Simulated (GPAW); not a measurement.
# AgI: what the settings do to the optical spectrum, part 2 of 2

How far do the settings move the optical read-outs of AgI? The cell comes from an older database entry, whose edges can differ from later determinations, mostly by under a per cent.

GPAW 26.7.0; DFT, LDA, plane-wave PAW (GPAW data sets), scalar-relativistic, RPA, optical limit.

So far, electronic dielectric constant ε∞, mean over x, y and z (by symmetry where fewer were run): step 4 (dielectric function, RPA) 5.57.

The database entry behind the starting cell differs from later determinations by our own check (about 0.3 % short), so it need not match the best structure at ambient conditions.

**7. Scissors of 2 eV (continued)**

The Im ε has structure finer than the step of the table below, so its rows give means over 1 eV, whole bins alone (the curve runs from 0 to 29.9 eV). Peaks (eV: height): base run 1.6: 2.41, 3.3: 4.74, 3.7: 4.75, 4.6: 3.78, 5.2: 7.14, 6.4: 5.56; scissors of 2 eV 3.6: 2.35, 5.4: 4.71, 5.7: 4.74, 6.5: 3.80, 7.2: 7.16, 8.4: 5.58.

The runs together. Im ε against photon energy; means over each step:

```csv
photon energy (eV),base run,scissors of 2 eV
1,0.499,0.0173
2,1.59,0.0529
3,2.87,0.524
4,3.48,1.60
5,4.69,2.88
6,4.77,3.49
7,5.02,4.72
8,3.80,4.79
9,2.04,5.07
10,1.85,3.86
11,1.37,2.08
12,0.948,1.89
13,0.751,1.40
14,0.706,0.972
15,0.836,0.770
16,0.698,0.722
17,0.632,0.853
18,0.533,0.713
19,0.413,0.649
20,0.456,0.549
21,0.403,0.427
22,0.383,0.471
23,0.354,0.416
24,0.306,0.396
25,0.283,0.369
26,0.285,0.318
27,0.272,0.294
28,0.276,0.298
29,0.250,0.283
```

ε∞ goes from 5.57 to 4.16 and the centre of weight of the strongest loss peak goes from 15.9 to 18.8 eV, at about the same cost with the bands' step included (this step alone took 11 s, against 11 s).

**8. Long-range kernel, α = 0.35 with scissors of 1 eV**

The long-range kernel −α/q² adds an attraction of electron and hole with one typed parameter; it suits continuum excitons, not bound series.

This step: DFT, LDA, plane-wave PAW (GPAW data sets), scalar-relativistic, linear-response TDDFT with the long-range kernel, α = 0.35, optical limit (GPAW 26.7.0).

Contents of df.py:

```python
from gpaw.response.df import DielectricFunction

df = DielectricFunction('full.gpw', frequencies={'type': 'nonlinear', 'domega0': 0.03, 'omega2': 8},
                        ecut=30,
                        eta=0.1,
                        nbands=46,
                        eshift=1,
                        txt='df.txt')
for direction in ['x']:
    df.get_dielectric_function(xc='LR0.35', direction=direction, filename=f'df_{direction}.csv')
```

The run is started by

```sh
$ OMP_NUM_THREADS=1 python df.py
```

Output:

```text
Using integrator: PointIntegrator
NonLinearFrequencyDescriptor(from 0.000 to 89.005 eV, 530 points)
Nonperiodic BCs:  [False False False]
Using integrator: PointIntegrator
NonLinearFrequencyDescriptor(from 0.000 to 89.005 eV, 530 points)
Nonperiodic BCs:  [False False False]

Calculating chi0 body with:
    Ground state adapter containing:
    Number of spins: 1
    Number of kpoints: 1000
    Number of irreducible kpoints: 47
    Number of completely occupied states: 12
    Number of partially occupied states: 12

    Linear response parametrization:
    q_c: [0.0, 0.0, 0.0]
[...]
Calculating chi0 optical extensions with:
    Ground state adapter containing:
    Number of spins: 1
    Number of kpoints: 1000
    Number of irreducible kpoints: 47
    Number of completely occupied states: 12
    Number of partially occupied states: 12

    Linear response parametrization:
    Number of frequency points: 530
    Planewave cutoff: 30.0
    Number of bands: 46
    Number of planewaves: 27
    Broadening (eta): 0.1
Integrating chi0 head and wings.

Symmetries of q_c:
    Direct symmetries (Uq -> q): 24
    Indirect symmetries (TUq -> q): 24
In total 48 allowed symmetries.

47 groups of equivalent kpoints. 95.3% reduction.

Integral kind: spectral function wings
```

Run time: 12 s. Hardware: 1 thread of Arm Neoverse V2, shared host; peak memory 0.25 GiB.

This step gave:

| Item | Value |
| --- | --- |
| electronic dielectric constant ε∞, mean over x, y and z (by symmetry where fewer were run) | 5.133 |
| main peak of Im epsilon, first axis | 6.143 eV |
| centre of weight of the strongest loss peak in the window | 17.13 eV |

The Im ε has structure finer than the step of the table below, so its rows give means over 1 eV, whole bins alone (the curve runs from 0 to 29.9 eV). Peaks (eV: height): base run 1.6: 2.41, 3.3: 4.74, 3.7: 4.75, 4.6: 3.78, 5.2: 7.14, 6.4: 5.56; long-range kernel, α = 0.35 with scissors of 1 eV 2.6: 3.17, 4.3: 6.07, 4.7: 5.80, 5.6: 4.53, 6.1: 8.58, 7.4: 5.94.

The runs together. Im ε against photon energy; means over each step:

| photon energy (eV) | base run | long-range kernel, α = 0.35 with scissors of 1 eV |
| --- | --- | --- |
| 1 | 0.499 | 0.0545 |
| 2 | 1.59 | 0.679 |
| 3 | 2.87 | 2.09 |
| 4 | 3.48 | 3.74 |
| 5 | 4.69 | 4.17 |
| 6 | 4.77 | 5.58 |
| 7 | 5.02 | 5.04 |
| 8 | 3.80 | 4.93 |
| 9 | 2.04 | 3.45 |
| 10 | 1.85 | 1.90 |
| 11 | 1.37 | 1.74 |
| 12 | 0.948 | 1.28 |
| 13 | 0.751 | 0.902 |
| 14 | 0.706 | 0.730 |
| 15 | 0.836 | 0.692 |
| 16 | 0.698 | 0.822 |
| 17 | 0.632 | 0.685 |
| 18 | 0.533 | 0.620 |
| 19 | 0.413 | 0.525 |
| 20 | 0.456 | 0.410 |
| 21 | 0.403 | 0.454 |
| 22 | 0.383 | 0.401 |
| 23 | 0.354 | 0.382 |
| 24 | 0.306 | 0.352 |
| 25 | 0.283 | 0.305 |
| 26 | 0.285 | 0.283 |
| 27 | 0.272 | 0.285 |
| 28 | 0.276 | 0.271 |
| 29 | 0.250 | 0.275 |

ε∞ goes from 5.57 to 5.13 and the centre of weight of the strongest loss peak goes from 15.9 to 17.1 eV, at about the same cost with the bands' step included (this step alone took 12 s, against 11 s). Kernel and scissors change together here, so their effects are mixed.

**9. Cost and result**

Times include the step that made the bands; memory is that of the last step alone.

Times are for 1 thread of Arm Neoverse V2, shared host. The runs compared:

```
no.                                                run  electronic dielectric constant ε∞, mean over x, y and z (by symmetry where fewer were run)  time  memory (GiB)
  1                           dielectric function, RPA                                                                                       5.567  86 s          0.25
  2                          local-field cutoff, 20 eV                                                                                       5.577  86 s          0.24
  3                                        fewer bands                                                                                       5.495  81 s          0.24
  4                                   scissors of 2 eV                                                                                       4.164  86 s          0.25
  5  long-range kernel, α = 0.35 with scissors of 1 eV                                                                                       5.133  86 s          0.25
```

**10. What came out**

* electronic dielectric constant ε∞, mean over x, y and z (by symmetry where fewer were run) (RPA): 5.57
* centre of weight of the strongest loss peak in the window, first axis: 15.9 eV

In words: ε∞ moves most in “scissors of 2 eV” (-25 %), “long-range kernel, α = 0.35 with scissors of 1 eV” (-8 %) and “fewer bands” (-1 %). It changes by under 1 % in “local-field cutoff, 20 eV”. On the mesh the gap is 1.05 eV and the least direct gap 1.05 eV. Across the runs of step 9 the electronic dielectric constant ε∞, mean over x, y and z (by symmetry where fewer were run) runs from 4.16 (scissors of 2 eV) to 5.58 (local-field cutoff, 20 eV). In the base spectrum excitons and phonon-assisted transitions are missing; LDA gaps are as a rule too small, which pulls the onset down and ε∞ up. Long-range and bootstrap kernels model the attraction of electron and hole only roughly. Spin-orbit coupling is left out although heavy atoms are present. In this version of GPAW the matrix elements of the optical limit are incomplete, which can lower ε − 1 by up to a tenth where first-row anions or d states rule, and shift it by more in d metals. In the base run the sum runs over mesh points 0.17 Å⁻¹ apart with no interpolation, so peaks are partly noise of the mesh; over so small a direct gap single mesh points weigh heavily, so ε∞, n and their changes from run to run can be far off.

[Machine, clock and banner lines and Python warnings are left out of the logs.]

[Logs are printed without paths, hosts, clocks, repeated set-up lines and the standing remarks that a program may print on its own settings, such as how far it seeks lower states.]

[Hosts, paths, dates, database ids (printed as entryN), source tags and the programs' standing remarks are cut or masked in the printed files.]
